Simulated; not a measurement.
# What TiPd (Pm-3m) distorts into, part 2 of 3

Which phase does TiPd (Pm-3m) fall into along its unstable mode, and how much energy does it gain?

DFT PBEsol, scalar-relativistic, plane waves, PAW; PAW set soft_1.

So far, highest frequency on the path or at a solved wavevector (cm⁻¹): step 2 (response at finite wavevector) 246. Also lowest frequency on the path (cm⁻¹): step 2 -89.0.

## Step 4: The mode frozen in, largest atomic shift 0.14 Å

The atoms are moved along the unstable eigenvector, the largest shift by 0.14 Å, with the cell fixed.

input.yaml reads:

```yaml
crystal:
  lattice:
    - [-3.1319259469, 0.0, 0.0]
    - [0.0, -3.1319259469, -3.1319259469]
    - [0.0, -3.1319259469, 3.1319259469]
  atoms:
    - { symbol: Ti, position: [0.5, -0.013712334, 0.5153169368] }
    - { symbol: Ti, position: [0.5, 0.513712334, -0.0153169368] }
    - { symbol: Pd, position: [1.0, 0.4789171483, 0.4764500552] }
    - { symbol: Pd, position: [1.0, 0.0210828517, 0.0235499448] }
kpoints:
  mp_grid: { grid: [14, 10, 10] }
hamiltonian:
  xc: pbesol
  pseudopotentials: { kind: paw, paw: { folder: soft_1 }, xc_functional: pbe }
scf:
  occupations: { method: methfessel_paxton, width: 0.2 }
output:
  forces: true
  stress: true
  eigenvalues: true
```

On the command line:

```console
$ dft run input.yaml --threads 4 --pin off --max-ram 10240MiB --backend cpu --events-out ev --progress --plain --runs-dir out
```

Numbers of over 12 decimals in the logs are rounded to 6 here.

Log:

```text
[...]
Crystal: 4 atoms, lattice volume = 61.442 Å³
Basis set: ecut = 420 eV, 1195 PW (Γ), exchange–correlation on 48×60×60 points (8 copies of the dense FFT grid, shifted against one another)
Bands: 36, of which v1, the nominal top of the filled ones, is band 30 counted from 1 (29 counted from 0)
Symmetry: 4 space group operations
[...]
k-points: 416 of 1400
[...]
k-point 0: bands = [... 26 lower, 15.5850, 16.8469, 17.9965, 18.0014, 18.0855, 18.1414, 18.5330, 19.8574, ... 2 higher]
  k-point 1: bands = [... 26 lower, 15.4155, 16.6786, 17.8706, 17.9989, 18.0633, 18.1337, 18.5164, 19.7541, ... 2 higher]
  k-point 2: bands = [... 26 lower, 15.0184, 16.1418, 17.6360, 17.9198, 18.0364, 18.2185, 18.4103, 19.3793, ... 2 higher]
  k-point 415: bands = [... 26 lower, 16.7613, 16.8757, 18.0281, 18.0382, 18.1203, 18.1560, 18.5293, 18.5313, ... 2 higher]
[key lines of the parts left out:]
SCF converged after 10 iterations
Free energy (F): -18763.172613 eV
Fermi energy:    17.601521 eV
P = ⅓ Tr σ = -0.2626 GPa (-2.626 kbar)
```

It took 18 s on 4 threads of Arm Neoverse V1, shared host; peak memory 0.85 GiB; 70 s of CPU time.

This step gave:

```
pressure                         : -0.2626 GPa
energy from the undistorted cell : -9.624 meV/atom
```

The energy, extrapolated to zero smearing, is -9.62 meV/atom against the undistorted cell.

The run ends at a pressure of -0.26 GPa, with forces up to 0.086 eV/Å.

## Step 5: Energy along the mode, all amplitudes (two of the runs are shown above)

An imaginary frequency means negative curvature, so the energy should fall and then rise again as anharmonic terms take over.

This step gave:

| Quantity | Value |
| --- | --- |
| depth at the lowest point sampled | 9.624 meV/atom |
| largest atomic shift at that point | 0.14 Å |

Energy from the parent against largest atomic shift:

| largest atomic shift (Å) | energy from the parent (meV/atom) |
| --- | --- |
| 0.000 | 0 |
| 0.040 | -1.24 |
| 0.080 | -4.44 |
| 0.140 | -9.62 |
| 0.220 | -5.08 |
| 0.320 | 53.1 |

Displacement at unit largest shift by atom:

| atom | x (Å) | y (Å) | z (Å) | size |
| --- | --- | --- | --- | --- |
| Ti1 | 0.000 | -0.036 | 0.649 | 0.650 |
| Ti2 | 0.000 | 0.036 | -0.649 | 0.650 |
| Pd3 | 0.000 | 0.998 | -0.055 | 1.000 |
| Pd4 | 0.000 | -0.998 | 0.055 | 1.000 |

The lowest of the steps tried is at 0.14 Å, 9.62 meV/atom below the parent; the bottom of the well need not coincide with a step.

## Step 6: Relaxing from the distorted cell

Starting from the lowest point found, all atoms and the cell are let go, so that strain and other modes of the same symmetry can join in.

Edit input.yaml of step 4 so:

```diff
@@ -21 +21,6 @@
   eigenvalues: true
+relax:
+  adjacent_minimum: "off"
+  f_tol: 0.002
+  max_steps: 120
+  cell: { stress_tol: 0.03 }
```

Log:

```text
[...]
Crystal: 4 atoms, lattice volume = 61.442 Å³
Basis set: ecut = 420 eV, 1195 PW (Γ), exchange–correlation on 48×60×60 points (8 copies of the dense FFT grid, shifted against one another)
Bands: 36, of which v1, the nominal top of the filled ones, is band 30 counted from 1 (29 counted from 0)
Symmetry: 4 space group operations
[...]
k-points: 416 of 1400
[...]
SCF iter   1: F=—  HF=-18793.341981 eV  |F-HF|=—  |Δ(HF+E_count)|=         —  Δρ=6.40e-1  dr2=4.25e2  ethr=3.10e-3  ⟨swp⟩=3.6  Hψ=42647  notcnv=0
[...]
SCF iter  10: F=-18763.172613 eV  HF=-18763.172613 eV  |F-HF|=1.59e-8  |Δ(HF+E_count)|=   4.37e-8  S|Δr|=    0.00e0  Δρ=4.34e-6  dr2=1.73e-8  ethr=1.67e-10  ⟨swp⟩=6.0  Hψ=53939  notcnv=0
SCF 1 converged in 10 iterations: F = -18763.172613 eV  dr2 = 1.73e-8
[...]
relax step   1: F+E_penalty+E_count = -18763.17261309 eV  Δ(F+E_penalty+E_count) = +0.000e0 eV  max|allowed force component| = 8.574e-2 eV/Å  Δτ_max = 0.0000 Å  P = -0.263 GPa  Ω = 61.442 Å³  (10 SCF iters, dr2 threshold 1.00e-7 eV, accepted)
Crystal: 4 atoms, lattice volume = 61.157 Å³
[...]
SCF iter   7: F=-18763.260424 eV  HF=-18763.260424 eV  |F-HF|=1.03e-8  |Δ(HF+E_count)|=   1.94e-7  S|Δr|=    0.00e0  Δρ=9.09e-6  dr2=3.77e-8  ethr=6.67e-10  ⟨swp⟩=5.8  Hψ=59579  notcnv=0
SCF 2 converged in 7 iterations: F = -18763.260424 eV  dr2 = 3.77e-8
relax step   2: F+E_penalty+E_count = -18763.26042365 eV  Δ(F+E_penalty+E_count) = -8.781e-2 eV  max|allowed force component| = 1.811e-1 eV/Å  Δτ_max = 0.0344 Å  P = -0.231 GPa  Ω = 61.157 Å³  energy of the carried Pulay correction = +8.017e-5 eV  (7 SCF iters, dr2 threshold 4.00e-7 eV, accepted)
Crystal: 4 atoms, lattice volume = 60.408 Å³
Basis set: ecut = 420 eV, 1173 PW (Γ), exchange–correlation on 48×60×60 points (8 copies of the dense FFT grid, shifted against one another)
[...]
SCF iter   7: F=-18763.393862 eV  HF=-18763.393862 eV  |F-HF|=2.00e-8  |Δ(HF+E_count)|=   6.96e-7  S|Δr|=    0.00e0  Δρ=1.44e-5  dr2=9.54e-8  ethr=6.67e-10  ⟨swp⟩=6.7  Hψ=66868  notcnv=0
SCF 3 converged in 7 iterations: F = -18763.393862 eV  dr2 = 9.54e-8
relax step   3: F+E_penalty+E_count = -18763.39386223 eV  Δ(F+E_penalty+E_count) = -1.334e-1 eV  max|allowed force component| = 1.251e-1 eV/Å  Δτ_max = 0.0671 Å  P = +0.201 GPa  Ω = 60.408 Å³  energy of the carried Pulay correction = +2.926e-4 eV  (7 SCF iters, dr2 threshold 4.00e-7 eV, accepted)
[... from here on, the SCF cycles and remarks between the steps are left out ...]
relax step   4: F+E_penalty+E_count = -18763.41358387 eV  Δ(F+E_penalty+E_count) = -1.972e-2 eV  max|allowed force component| = 9.321e-2 eV/Å  Δτ_max = 0.0317 Å  P = +2.090 GPa  Ω = 59.656 Å³  energy of the carried Pulay correction = +5.088e-4 eV  (7 SCF iters, dr2 threshold 4.00e-7 eV, accepted)
relax step   5: F+E_penalty+E_count = -18763.44549203 eV  Δ(F+E_penalty+E_count) = -3.191e-2 eV  max|allowed force component| = 4.472e-2 eV/Å  Δτ_max = 0.0217 Å  P = -0.570 GPa  Ω = 60.613 Å³  energy of the carried Pulay correction = +2.343e-4 eV  (6 SCF iters, dr2 threshold 4.00e-7 eV, accepted)
relax step   6: F+E_penalty+E_count = -18763.44772241 eV  Δ(F+E_penalty+E_count) = -2.230e-3 eV  max|allowed force component| = 4.891e-2 eV/Å  Δτ_max = 0.0148 Å  P = +0.100 GPa  Ω = 60.376 Å³  energy of the carried Pulay correction = +3.018e-4 eV  (6 SCF iters, dr2 threshold 4.00e-7 eV, accepted)
relax step   7: F+E_penalty+E_count = -18763.45728951 eV  Δ(F+E_penalty+E_count) = -9.567e-3 eV  max|allowed force component| = 1.175e-1 eV/Å  Δτ_max = 0.0464 Å  P = -0.217 GPa  Ω = 60.466 Å³  energy of the carried Pulay correction = +2.760e-4 eV  (7 SCF iters, dr2 threshold 4.00e-7 eV, accepted)
relax step   8: F+E_penalty+E_count = -18763.49563448 eV  Δ(F+E_penalty+E_count) = -3.834e-2 eV  max|allowed force component| = 2.759e-2 eV/Å  Δτ_max = 0.1308 Å  P = +0.095 GPa  Ω = 60.258 Å³  energy of the carried Pulay correction = +3.357e-4 eV  (8 SCF iters, dr2 threshold 4.00e-7 eV, accepted)
relax step   9: F+E_penalty+E_count = -18763.49620937 eV  Δ(F+E_penalty+E_count) = -5.749e-4 eV  max|allowed force component| = 1.775e-2 eV/Å  Δτ_max = 0.0094 Å  P = +0.496 GPa  Ω = 60.164 Å³  energy of the carried Pulay correction = +3.624e-4 eV  (6 SCF iters, dr2 threshold 4.00e-7 eV, accepted)
relax step  10: F+E_penalty+E_count = -18763.49699697 eV  Δ(F+E_penalty+E_count) = -7.876e-4 eV  max|allowed force component| = 2.621e-3 eV/Å  Δτ_max = 0.0039 Å  P = -0.027 GPa  Ω = 60.328 Å³  energy of the carried Pulay correction = +3.155e-4 eV  (5 SCF iters, dr2 threshold 4.00e-7 eV, accepted)
relax step  11: F+E_penalty+E_count = -18763.49700906 eV  Δ(F+E_penalty+E_count) = -1.210e-5 eV  max|allowed force component| = 6.075e-4 eV/Å  Δτ_max = 0.0003 Å  P = +0.002 GPa  Ω = 60.318 Å³  energy of the carried Pulay correction = +3.185e-4 eV  (5 SCF iters, dr2 threshold 1.47e-8 eV, accepted)
relax step  12: F+E_penalty+E_count = -18763.49745796 eV  Δ(F+E_penalty+E_count) = -4.489e-4 eV  max|allowed force component| = 6.102e-4 eV/Å  Δτ_max = 0.0000 Å  P = +0.058 GPa  Ω = 60.318 Å³  stress off target by 1.54e-1 GPa  SCF on the basis re-selected at this cell (its energy is not comparable with the rows above)  (6 SCF iters)
relax step  13: F+E_penalty+E_count = -18763.49747522 eV  Δ(F+E_penalty+E_count) = -1.726e-5 eV  max|allowed force component| = 5.849e-4 eV/Å  Δτ_max = 0.0003 Å  P = +0.017 GPa  Ω = 60.333 Å³  energy of the carried Pulay correction = -3.411e-6 eV  (4 SCF iters, dr2 threshold 5.96e-8 eV, accepted)
[...]
SCF iter   5: F=-18763.497478 eV  HF=-18763.497478 eV  |F-HF|=0.00e0  |Δ(HF+E_count)|=  4.37e-11  S|Δr|=    0.00e0  Δρ=5.15e-8  dr2=2.25e-12  ethr=1.00e-12  ⟨swp⟩=5.0  Hψ=58483  notcnv=0
SCF 14 converged in 5 iterations: F = -18763.497478 eV  dr2 = 2.25e-12
relax step  14: F+E_penalty+E_count = -18763.49747774 eV  Δ(F+E_penalty+E_count) = -2.522e-6 eV  max|allowed force component| = 5.789e-4 eV/Å  Δτ_max = 0.0000 Å  P = +0.017 GPa  Ω = 60.333 Å³  stress off target by 2.52e-2 GPa  SCF on the basis re-selected at this cell (its energy is not comparable with the rows above)  (5 SCF iters)
[...]
SCF converged after 5 iterations
[...]
Free energy (F): -18763.497478 eV
[...]
Internal energy: -18763.498340 eV  (E = F + TS)
E sigma→0 (E₀):  -18763.497693 eV
Entropy (-TS):   0.000862 eV (0.216 meV/atom)
Fermi energy:    17.806890 eV
[...]
--- Forces (eV/Å), atoms counted from 1 ---
  atom   1  Ti     0.00000000    -0.00006494     0.00005726
  atom   2  Ti     0.00000000     0.00006494    -0.00005726
  atom   3  Pd     0.00000000    -0.00054243     0.00057888
  atom   4  Pd     0.00000000     0.00054243    -0.00057888
  max |Σ_I F_I| component: 0.00e0 eV/Å
--- Stress (GPa, compression-positive) ---
        0.025202       0.000000      -0.000000
        0.000000       0.012428      -0.008111
       -0.000000      -0.008111       0.012894
  P = ⅓ Tr σ = 0.0168 GPa (0.168 kbar)
--- Band table (eV; the first three rows and the last of 416) ---
  k-point 0: bands = [... 26 lower, 15.4066, 15.9510, 17.0878, 17.5399, 17.7277, 18.0870, 18.2999, 19.7561, ... 2 higher]
  k-point 1: bands = [... 26 lower, 15.4025, 15.8346, 17.0357, 17.5113, 17.7088, 18.0195, 18.2658, 19.9903, ... 2 higher]
  k-point 2: bands = [... 26 lower, 15.4366, 15.5220, 16.9314, 17.4506, 17.6513, 17.9031, 18.1981, 19.8958, ... 2 higher]
  k-point 415: bands = [... 26 lower, 17.8541, 17.8541, 18.7253, 18.7253, 18.9251, 18.9251, 19.1522, 19.1522, ... 2 higher]
--- Relaxed structure (12 steps of the walk, 12 accepted, 2 SCFs on fresh bases) ---
  F+E_penalty+E_count = -18763.49747774 eV   max|allowed force component| = 5.789e-4 eV/Å   (the final SCF, on the basis selected at the relaxed cell)
  cell:  # Å, volume = 60.3329 Å³
    - [-2.750757, 0.0, 0.0]
    - [0.0, -3.206518, -3.206503]
    - [0.0, -3.420114, 3.420099]
  atoms:
    - { symbol: Ti, position: [0.5, 3.9995701994754995e-7, 0.548774] }
    - { symbol: Ti, position: [0.5, 0.500000, -0.048774] }
    - { symbol: Pd, position: [1.0, 0.500001, 0.436644] }
    - { symbol: Pd, position: [1.0, -8.372299355324797e-7, 0.063356] }
```

Elapsed: 3.6 min, on 4 threads; peak memory 0.92 GiB.

Relaxation path:

| step | energy less that of the first step (eV) | largest force component (eV/Å) | pressure (GPa) | volume (Å³) |
| --- | --- | --- | --- | --- |
| 1 | 0.0000 | 0.0857 | -0.26 | 61.44 |
| 2 | -0.0878 | 0.1811 | -0.23 | 61.16 |
| 3 | -0.2212 | 0.1251 | 0.20 | 60.41 |
| 4 | -0.2410 | 0.0932 | 2.09 | 59.66 |
| 5 | -0.2729 | 0.0447 | -0.57 | 60.61 |
| 6 | -0.2751 | 0.0489 | 0.10 | 60.38 |
| 7 | -0.2847 | 0.1175 | -0.22 | 60.47 |
| 8 | -0.3230 | 0.0276 | 0.09 | 60.26 |
| 9 | -0.3236 | 0.0178 | 0.50 | 60.16 |
| 10 | -0.3244 | 0.0026 | -0.03 | 60.33 |
| 11 | -0.3244 | 0.0006 | 0.00 | 60.32 |
| 12* | -0.3248 | 0.0006 | 0.06 | 60.32 |
| 13 | -0.3249 | 0.0006 | 0.02 | 60.33 |
| 14* | -0.3249 | 0.0006 | 0.02 | 60.33 |

Relaxation steps marked * repeat the geometry before them on a plane-wave basis chosen anew for their cell, so energy and pressure can jump there.

The run keeps the 4 symmetry operations that it works with, so distortions that break them were not tested.

| cell as run | before | after | change |
| --- | --- | --- | --- |
| a (Å) | 3.132 | 2.751 | -12.2 % |
| b (Å) | 4.429 | 4.535 | +2.4 % |
| c (Å) | 4.429 | 4.837 | +9.2 % |
| volume (Å³/atom) | 15.36 | 15.08 | -1.8 % |

The atoms that moved most (Å, as changes of fractional coordinates times the final cell):

| atom | dx | dy | dz | length |
| --- | --- | --- | --- | --- |
| Pd4 | 0.000 | -0.069 | 0.204 | 0.215 |
| Pd3 | 0.000 | 0.069 | -0.204 | 0.215 |
| Ti2 | 0.000 | 0.158 | -0.070 | 0.173 |
| Ti1 | 0.000 | -0.158 | 0.070 | 0.173 |

The relaxed structure:

```cif
data_structure
_symmetry_space_group_name_H-M 'P 1'
_symmetry_Int_Tables_number 1
_cell_length_a 2.7508
_cell_length_b 4.5347
_cell_length_c 4.8368
_cell_angle_alpha 90.000
_cell_angle_beta 90.000
_cell_angle_gamma 90.000
_cell_volume 60.33
loop_
_atom_site_label
_atom_site_type_symbol
_atom_site_fract_x
_atom_site_fract_y
_atom_site_fract_z
_atom_site_occupancy
Ti1 Ti 0.50000 0.00000 0.54877 1
Ti2 Ti 0.50000 0.50000 0.95123 1
Pd3 Pd 0.00000 0.50000 0.43664 1
Pd4 Pd 0.00000 0.00000 0.06336 1
```

This step gave:

```yaml
pressure: 0.01684 GPa
volume_per_atom: 15.08 Å³
```

The distorted start has space group P2/m; the relaxation ends in Pmma.

## Step 7: The new phase in its own primitive cell

The relaxed structure is symmetrised, reduced to its primitive cell and relaxed tightly, as its phonons need.

input.yaml, the sections that differ from step 6:

```yaml
crystal:
  lattice:
    - [4.534691054, 0.0, 0.0]
    - [0.0, 2.7507571726, 0.0]
    - [0.0, 0.0, 4.8367607009]
  atoms:
    - { symbol: Ti, position: [0.75, 0.5, 0.2012258693] }
    - { symbol: Ti, position: [0.25, 0.5, 0.7987741307] }
    - { symbol: Pd, position: [0.25, 0.0, 0.313355954] }
    - { symbol: Pd, position: [0.75, 0.0, 0.686644046] }
kpoints:
  mp_grid: { grid: [10, 16, 10] }
relax:
  adjacent_minimum: "off"
  f_tol: 0.001
  max_steps: 60
  cell: { stress_tol: 0.01 }
# hamiltonian, scf, output: as in step 6
```

Log:

```text
[...]
Crystal: 4 atoms, lattice volume = 60.333 Å³
Basis set: ecut = 420 eV, 1179 PW (Γ), exchange–correlation on 64×40×72 points (8 copies of the dense FFT grid, shifted against one another)
Bands: 36, of which v1, the nominal top of the filled ones, is band 30 counted from 1 (29 counted from 0)
Symmetry: 8 space group operations
[...]
k-points: 324 of 1600
[...]
--- Relaxed structure (3 steps of the walk, 3 accepted, 1 SCFs on fresh bases) ---
[...]
cell:  # Å, volume = 60.3392 Å³
    - [4.534680, 0, 0]
    - [0, 2.751017, 0]
    - [0, 0, 4.836814]
  atoms:
    - { symbol: Ti, position: [0.750000, 0.5, 0.201241] }
    - { symbol: Ti, position: [0.25, 0.5, 0.798759] }
    - { symbol: Pd, position: [0.25, 0, 0.313390] }
    - { symbol: Pd, position: [0.750000, 0, 0.686610] }
[key lines of the parts left out:]
SCF converged after 5 iterations
Free energy (F): -18763.499036 eV
Fermi energy:    17.803595 eV
P = ⅓ Tr σ = -0.0007 GPa (-0.007 kbar)
```

Wall time 42 s (4 threads); peak memory 0.78 GiB.

Little changed from the start: no atom moved by 0.005 Å and no cell edge by 0.1 %.

Numbers from this step:

```
pressure : -6.64e-4 GPa
```

The largest force component left is 0.14 meV/Å and the pressure is -0.001 GPa, within the tolerances set. The cell now holds 15.08 Å³/atom.

(Part 2 of 3 ends here.)

[Logs are printed without paths, hosts, clocks, repeated set-up lines and the standing remarks that a program may print on its own settings, such as how far it seeks lower states.]

[Hosts, paths, dates, database ids (printed as entryN), source tags and the programs' standing remarks are cut or masked in the printed files.]
